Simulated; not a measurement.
Records of electronic-structure calculations.

**Lattice dynamics of EuSe (Fm-3m)**

The structure is cubic, space group Fm-3m (No. 225). The conventional cell has a = 6.105 Å, b = 6.105 Å, c = 6.105 Å, α = 90.00°, β = 90.00°, γ = 90.00°. Nearest to Eu lie 6 Se at 3.05 Å. Se has 6 Eu at 3.05 Å nearest. Farther neighbours and most contacts between anions are not listed.

```xyz
2
Lattice="0.0000 3.0526 3.0526 3.0526 0.0000 3.0526 3.0526 3.0526 0.0000" Properties=species:S:1:pos:R:3 pbc="T T T"
Eu    0.0000    0.0000    0.0000
Se    3.0526    3.0526    3.0526
```

```yaml
method: DFT PBEsol+U, scalar-relativistic, plane waves, PAW
program: unnamed code
settings: cutoff 420 eV, 8×8×8 k-mesh, 2×2×2 q-mesh, Gaussian occupations, smearing width 0.02 eV, collinear spin, U eff Eu: 6.0 eV, Hubbard terms Eu f U_eff 6 eV, starting moments 7.56 0 μB
cost: 1 run, 48 s in all on 8 threads of Arm Neoverse V1, shared host (the runs of this entry)
notes: The run is spin-polarised, with a total moment of 7.00 μB a cell (absolute 7.14). The ferromagnetic order comes from parallel starting moments and need not be the ground state. Spin-orbit coupling is left out, which can matter for the heavy elements here. The q mesh stands for a supercell only 8.6 Å across, so branches between the solved wavevectors are rough. These are harmonic frequencies at zero temperature: anharmonic shifts, linewidths and thermal expansion are left out.
space_group_within_0p01_a: Fm-3m
volume_per_atom: 28.4 Å³
gap_on_the_k_mesh: 0.468 eV
highest_optical_mode_at_the_zone_centre_no_lo_to_term: 124 cm⁻¹
lowest_optical_zone_centre_mode: 124 cm⁻¹
lowest_mode_on_the_q_mesh_acoustic_modes_at_gamma_apart: 57.9 cm⁻¹
highest_frequency_on_the_path_or_at_a_solved_wavevector: 175 cm⁻¹
zero_point_energy_per_atom: 19.7 meV
heat_capacity_at_300_k: 24.4 J/(mol atoms K)
vibrational_entropy_at_300_k: 43.5 J/(mol atoms K)
debye_temperature_second_moment: 206 K
imaginary_modes_on_the_2x2x2_q_mesh: none
net_magnetic_moment_of_the_cell_as_run: 7 μB
```

The structure is a minimum as far as tested: no mode is imaginary at the 3 irreducible wavevectors of the 2×2×2 mesh, and the softest away from the acoustic zeros lies at 58 cm⁻¹. Without the field, the optical modes at Γ form one degenerate level at 124 cm⁻¹.

[Logs are printed without paths, hosts, clocks, repeated set-up lines and the standing remarks that a program may print on its own settings, such as how far it seeks lower states.]

[Hosts, paths, dates, database ids (printed as entryN), source tags and the programs' standing remarks are cut or masked in the printed files.]
